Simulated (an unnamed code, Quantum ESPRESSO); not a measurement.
# RbCl (Pm-3m): phonons by linear response, part 3 of 4

How does RbCl (Pm-3m) vibrate, and is this structure a minimum?

Quantum ESPRESSO 7.5; DFT LDA, scalar-relativistic, plane waves, GBRV ultrasoft pseudopotentials.

So far, highest frequency (cm⁻¹): step 7 (dispersion) 183. The relaxed cell has a = 3.783 Å (conventional setting).

## 8. Density of states

Sums over the zone need many more wavevectors than were solved, so the interpolation is sampled on a dense mesh.

File matdyn.in:

```
&input
   asr = 'simple'
   flfrc = 'x.fc'
   dos = .true.
   fldos = 'x.dos'
   nk1 = 12
   nk2 = 12
   nk3 = 12
   deltaE = 1.0
/
```

Command:

```
> matdyn.x -in matdyn.in > matdyn.out
```

The log of the run:

```text
[banner, memory and clock lines left out]
Program MATDYN v.7.5

 mass for atomic type   1 not given; uses mass from file x.fc
 mass for atomic type   2 not given; uses mass from file x.fc
```

Read from the output:

* share of modes beyond 3i cm⁻¹ on the dense interpolated mesh: 0
* zero-point energy per atom: 19.03 meV
* heat capacity at 300 K: 24.39 J/(mol atoms K)
* vibrational entropy at 300 K: 44.78 J/(mol atoms K)

The phonon density of states has structure finer than the step of the table below, so its rows give means over 5 cm⁻¹, whole bins alone (the curve runs from 0 to 184 cm⁻¹). Peaks (cm⁻¹: height): total 58.0: 0.0891, 84.0: 0.119, 106.0: 0.0559, 147.0: 0.0963; Cl 106.0: 0.0514, 147.0: 0.0896; Rb 58.0: 0.0838, 84.0: 0.112.

Tetrahedra. Table of phonon density of states by wavenumber; means over each step; values in 1/cm⁻¹/cell:

```csv
wavenumber (cm⁻¹),total,Cl,Rb
5,8.5e-5,2.3e-5,5.9e-5
10,3.1e-4,8.9e-5,2.2e-4
15,9.3e-4,2.6e-4,6.7e-4
20,0.00203,5.6e-4,0.00147
25,0.00342,9.1e-4,0.00250
30,0.00556,0.00142,0.00413
35,0.00829,0.00200,0.00628
40,0.0118,0.00264,0.00919
45,0.0173,0.00346,0.0139
50,0.0254,0.00427,0.0212
55,0.0505,0.00517,0.0453
60,0.0762,0.00488,0.0713
65,0.0574,0.00418,0.0532
70,0.0540,0.00411,0.0499
75,0.0571,0.00455,0.0526
80,0.0511,0.00400,0.0471
85,0.0665,0.00484,0.0617
90,0.0521,0.00409,0.0481
95,0.0425,0.00513,0.0374
100,0.0319,0.0193,0.0126
105,0.0451,0.0400,0.00511
110,0.0467,0.0419,0.00473
115,0.0520,0.0436,0.00842
120,0.0496,0.0412,0.00836
125,0.0427,0.0365,0.00625
130,0.0394,0.0340,0.00537
135,0.0406,0.0359,0.00471
140,0.0388,0.0349,0.00387
145,0.0657,0.0614,0.00427
150,0.0659,0.0621,0.00378
155,0.0324,0.0308,0.00169
160,0.0245,0.0228,0.00176
165,0.0209,0.0189,0.00205
170,0.0131,0.0110,0.00207
175,0.00765,0.00591,0.00174
180,0.00315,0.00231,8.4e-4
```

Harmonic thermodynamic functions per atom, summed over the density of states scaled to three modes an atom; melting is ignored. Thermodynamic functions:

```csv
T (K),F_vib (meV/atom),S (J/mol-atom/K),C_V (J/mol-atom/K)
0,19.03,0,0
50,17.79,7.484,13.1
100,10.69,19.44,20.63
200,-18.28,35.01,23.73
300,-59.95,44.78,24.39
400,-110.2,51.84,24.63
500,-166.9,57.35,24.74
600,-228.7,61.86,24.8
700,-294.9,65.69,24.84
800,-364.7,69.01,24.86
900,-437.8,71.94,24.88
1000,-513.7,74.56,24.89
```

At 300 K the heat capacity has reached 98 % of the Dulong-Petit value.

## 9. Zone-centre analysis

A rigid shift of the crystal must cost nothing, but grids and finite bases break this; the acoustic sum rule is imposed before the matrix is diagonalised again. With Born charges the intensities follow, and the static dielectric tensor.

File dynmat.in:

```
&input
   fildyn = 'x.dyn1'
   asr = 'simple'
   lperm = .true.
/
```

Command:

```
> dynmat.x -in dynmat.in > dynmat.out
```

The log of the run:

```text
[banner, memory and clock lines left out]
Program DYNMAT v.7.5

     Reading Dynamical Matrix from file x.dyn1
     ...Force constants read
     ...epsilon and Z* read
     A direction for q was not specified:TO-LO splitting will be absent

     Polarizability (A^3 units)
     multiply by 0.610586 for Clausius-Mossotti correction
         8.242604    0.000000    0.000000
         0.000000    8.242604    0.000000
         0.000000    0.000000    8.242604

     IR activities are in (D/A)^2/amu units

# mode   [cm-1]    [THz]      IR
    1     -0.00   -0.0000    0.0000
    2     -0.00   -0.0000    0.0000
    3      0.00    0.0000    0.0000
    4    120.57    3.6145    1.4043
    5    120.57    3.6145    1.4043
    6    120.57    3.6145    1.4043

Electronic dielectric permittivity tensor (relative, adimensional)
         2.913310    0.000000    0.000000
         0.000000    2.913310    0.000000
         0.000000    0.000000    2.913310

 ... with zone-center polar mode contributions
         6.719391    0.000000    0.000000
         0.000000    6.719391    0.000000
         0.000000    0.000000    6.719391
```

Read from the output:

* highest optical zone-centre mode (no LO-TO term): 120.6 cm⁻¹
* lowest optical zone-centre mode: 120.6 cm⁻¹
* mean static dielectric constant: 6.719

Zone-centre frequencies as printed; negative means imaginary. Modes:

```csv
mode,frequency (cm⁻¹)
1,0
2,0
3,0
4,120.6
5,120.6
6,120.6
```

Degenerate modes summed, no LO-TO term. Infrared lines, with heights relative to the strongest:

```csv
position (cm⁻¹),lines merged,label,"IR intensity, relative"
121,3,T1u,100
```

Static dielectric tensor (ions relaxed, fixed cell):

```
6.72 0.00 0.00
0.00 6.72 0.00
0.00 0.00 6.72
```

The rule moves no optical mode by more than 0.2 cm⁻¹.

## 10. Sum rules set otherwise: a sum rule for molecules or wires on a crystal

This rule also removes rotations, which suits molecules and not a crystal; it is tried to see the harm.

File dynmat.in:

```
&input
   fildyn = 'x.dyn1'
   asr = 'zero-dim'
   lperm = .true.
/
```

Command:

```
> dynmat.x -in dynmat.in > dynmat.out
```

The log of the run:

```text
[banner, memory and clock lines left out]
Program DYNMAT v.7.5

     Reading Dynamical Matrix from file x.dyn1
     ...Force constants read
     ...epsilon and Z* read
     Acoustic Sum Rule: || Z*(ASR) - Z*(orig)|| =    2.469996E+00
     Acoustic Sum Rule: ||dyn(ASR) - dyn(orig)||=    7.783347E-02
     A direction for q was not specified:TO-LO splitting will be absent

     Polarizability (A^3 units)
     multiply by 0.610586 for Clausius-Mossotti correction
         8.242604    0.000000    0.000000
         0.000000    8.242604    0.000000
         0.000000    0.000000    8.242604

     IR activities are in (D/A)^2/amu units

# mode   [cm-1]    [THz]      IR
    1     -0.00   -0.0000    0.0000
    2     -0.00   -0.0000    0.0000
    3      0.00    0.0000    0.0000
    4      0.00    0.0000    0.0000
    5      0.00    0.0000    0.0000
    6    120.46    3.6112    1.4043

Electronic dielectric permittivity tensor (relative, adimensional)
         2.913310    0.000000    0.000000
         0.000000    2.913310    0.000000
         0.000000    0.000000    2.913310

 ... with zone-center polar mode contributions
         4.184305    1.270995    1.270995
         1.270995    4.184305    1.270995
         1.270995    1.270995    4.184305
```

The program raised no error, yet the settings are not those of a careful run.

The fault: a sum rule for molecules or wires on a crystal; 2 optical modes are projected out to zero frequency, as if they were rotations, and the static dielectric tensor is spoilt.

For a crystal the rule has to be 'simple' or 'crystal'.

Zone-centre frequencies as printed; negative means imaginary. Modes:

```csv
mode,frequency (cm⁻¹)
1,0
2,0
3,0
4,0
5,0
6,120.5
```

## 11. The LO-TO splitting (1 0 0)

A longitudinal polar mode sets up a macroscopic field that stiffens it; the term hangs on the direction from which q goes to zero.

File dynmat.in:

```
&input
   fildyn = 'x.dyn1'
   asr = 'simple'
   q(1) = 1.0
   q(2) = 0.0
   q(3) = 0.0
/
```

Command:

```
> dynmat.x -in dynmat.in > dynmat.out
```

The log of the run:

```text
[banner, memory and clock lines left out]
Program DYNMAT v.7.5

     Reading Dynamical Matrix from file x.dyn1
     ...Force constants read
     ...epsilon and Z* read

     Polarizability (A^3 units)
     multiply by 0.610586 for Clausius-Mossotti correction
         8.242604    0.000000    0.000000
         0.000000    8.242604    0.000000
         0.000000    0.000000    8.242604

     IR activities are in (D/A)^2/amu units

# mode   [cm-1]    [THz]      IR
    1     -0.00   -0.0000    0.0000
    2     -0.00   -0.0000    0.0000
    3      0.00    0.0000    0.0000
    4    120.57    3.6145    1.4043
    5    120.57    3.6145    1.4043
    6    183.11    5.4894    1.4043
```

Numbers from this step:

```
highest mode moved by the LO-TO term : 183.1 cm⁻¹
```

Zone-centre frequencies as printed; negative means imaginary. Modes:

```csv
mode,frequency (cm⁻¹)
1,0
2,0
3,0
4,120.6
5,120.6
6,183.1
```

The field moves one mode, from 121 to 183 cm⁻¹; the others stay.

## 12. The dispersion under another sum rule (asr no)

The sum rule corrects the force constants themselves, so it can shift branches at any wavevector, low ones most.

File matdyn.in:

```
&input
   asr = 'no'
   flfrc = 'x.fc'
   flfrq = 'x.freq'
   flvec = 'x.modes'
   q_in_band_form = .true.
   q_in_cryst_coord = .true.
/
8
  0.0000000   0.0000000   0.0000000   8  ! GAMMA
  0.0000000   0.5000000   0.0000000   8  ! X
  0.5000000   0.5000000   0.0000000   8  ! M
  0.0000000   0.0000000   0.0000000   8  ! GAMMA
  0.5000000   0.5000000   0.5000000   8  ! R
  0.0000000   0.5000000   0.0000000   1  ! X
  0.5000000   0.5000000   0.5000000   8  ! R
  0.5000000   0.5000000   0.0000000   1  ! M
```

Command:

```
> matdyn.x -in matdyn.in > matdyn.out
```

The log of the run:

```text
[banner, memory and clock lines left out]
Program MATDYN v.7.5

 mass for atomic type   1 not given; uses mass from file x.fc
 mass for atomic type   2 not given; uses mass from file x.fc
```

Read from the output:

```yaml
lowest_frequency_on_the_path: -4.672 cm⁻¹
```

Matdyn.x, sum rule no. Phonon branches along the path, in cm⁻¹:

```csv
point,branch 1,branch 2,branch 3,branch 4,branch 5,branch 6
Γ,-5,-5,-5,120,120,183
halfway,39,39,75,114,114,178
X,60,60,105,105,113,168
halfway,58,74,95,100,132,156
M,56,79,79,96,149,149
halfway,48,57,89,108,136,156
Γ,-5,-5,-5,120,120,183
halfway,64,64,90,130,130,145
R,86,86,86,144,144,144
halfway,73,73,88,121,133,151
X,60,60,105,105,113,168
jump to R,86,86,86,144,144,144
halfway,73,82,82,123,147,147
M,56,79,79,96,149,149
```

The phonon branches as a text plot (rows in cm⁻¹):

```
    179 |****                   *****
    171 |    ****              *     *                   *
    163 |        ***          *                       ***
    156 |           *       **        **             *
    148 |            *******            ** **********     *******
    140 |                  *              ****  ****      **
    132 |           *       ***         ***       ***       *
    124 |          *           *** *****            **       *
    117 |****   ***           *****                  *****    *
    109 |    *****          **                        ****
    101 |     *  *****    **                          ***      **
     93 |    *      * ******            **           *
     85 |            *  **  **        **  ***********     ****
     77 |   *       ******    *           ***    ***        * ***
     70 |         **      **                        ****     **
     62 |      ******                *  **            ****     *
     54 |  *  *      ********* *      **                        *
     46 |    *              ***
     38 | * *                 *      *
     30 |  *                   *** **
     23 |**
     15 |                       ** **
      7 |*
     -1 |                         *
         Γ      X      M          Γ            R        X|R     M
```

At the labelled points the branches move by no more than 4.8 cm⁻¹.

## 13. A changed mass

Force constants don't depend on the masses, so an isotope effect costs no new response.

File matdyn.in:

```
&input
   asr = 'simple'
   flfrc = 'x.fc'
   flfrq = 'x.freq'
   flvec = 'x.modes'
   q_in_band_form = .true.
   q_in_cryst_coord = .true.
   amass(1) = 85.468
   amass(2) = 70.9
/
8
  0.0000000   0.0000000   0.0000000   8  ! GAMMA
  0.0000000   0.5000000   0.0000000   8  ! X
  0.5000000   0.5000000   0.0000000   8  ! M
  0.0000000   0.0000000   0.0000000   8  ! GAMMA
  0.5000000   0.5000000   0.5000000   8  ! R
  0.0000000   0.5000000   0.0000000   1  ! X
  0.5000000   0.5000000   0.5000000   8  ! R
  0.5000000   0.5000000   0.0000000   1  ! M
```

Command:

```
> matdyn.x -in matdyn.in > matdyn.out
```

The log of the run:

```text
[banner, memory and clock lines left out]
Program MATDYN v.7.5
```

This step gave:

| Quantity | Value |
| --- | --- |
| lowest frequency on the path | 0 cm⁻¹ |

Matdyn.x, sum rule simple. The phonon branches at the labelled points (cm⁻¹):

```csv
point,branch 1,branch 2,branch 3,branch 4,branch 5,branch 6
Γ,0,0,0,97,97,147
halfway,36,36,67,90,90,141
X,61,61,74,74,113,119
halfway,58,71,73,82,108,113
M,56,68,73,73,114,114
halfway,44,52,83,83,107,118
Γ,0,0,0,97,97,147
halfway,59,59,89,100,100,104
R,86,86,86,102,102,102
halfway,71,73,79,86,105,110
X,61,61,74,74,113,119
jump to R,86,86,86,102,102,102
halfway,73,78,78,87,110,110
M,56,68,73,73,114,114
```

The phonon branches as a text plot (rows in cm⁻¹):

```
    144 |***                    *****
    138 |   **                 *
    132 |     *               *      *
    126 |      *
    120 |       **          **        **                **
    113 |       ***********                          *****    ***
    107 |      *   **     ****             ***   *******   ***
    101 |                     **     ************         *
     95 |***  *            *   ******            *         **
     89 |   *             *   *         **    **  **         *
     83 |    **    **       **            ****  **  **    *** *
     77 |      ****  ** ** *          **   **    *********  ****
     71 |         *********               *         **       *  *
     64 |   *    **       *   *                       ***     *
     58 |      *********** *            **               *     **
     52 |  *  *           ****       *
     46 |    *              ** *      **
     40 |                     *
     34 | * *                 *      *
     28 |  *                   *   **
     21 |                       **
     15 |**                     ** **
      9 |*
      3 |                         *
         Γ      X      M          Γ            R        X|R     M
```

The top of the path falls from 183 to 147 cm⁻¹, a ratio of 0.80; a mode of that atom alone would give 0.71.

(Continued in part 4 of 4.)

[Host names and launcher messages were left out of these logs when they were recorded.]

[Logs are printed without paths, hosts, clocks, repeated set-up lines and the standing remarks that a program may print on its own settings, such as how far it seeks lower states.]

[Hosts, paths, dates, database ids (printed as entryN), source tags and the programs' standing remarks are cut or masked in the printed files.]
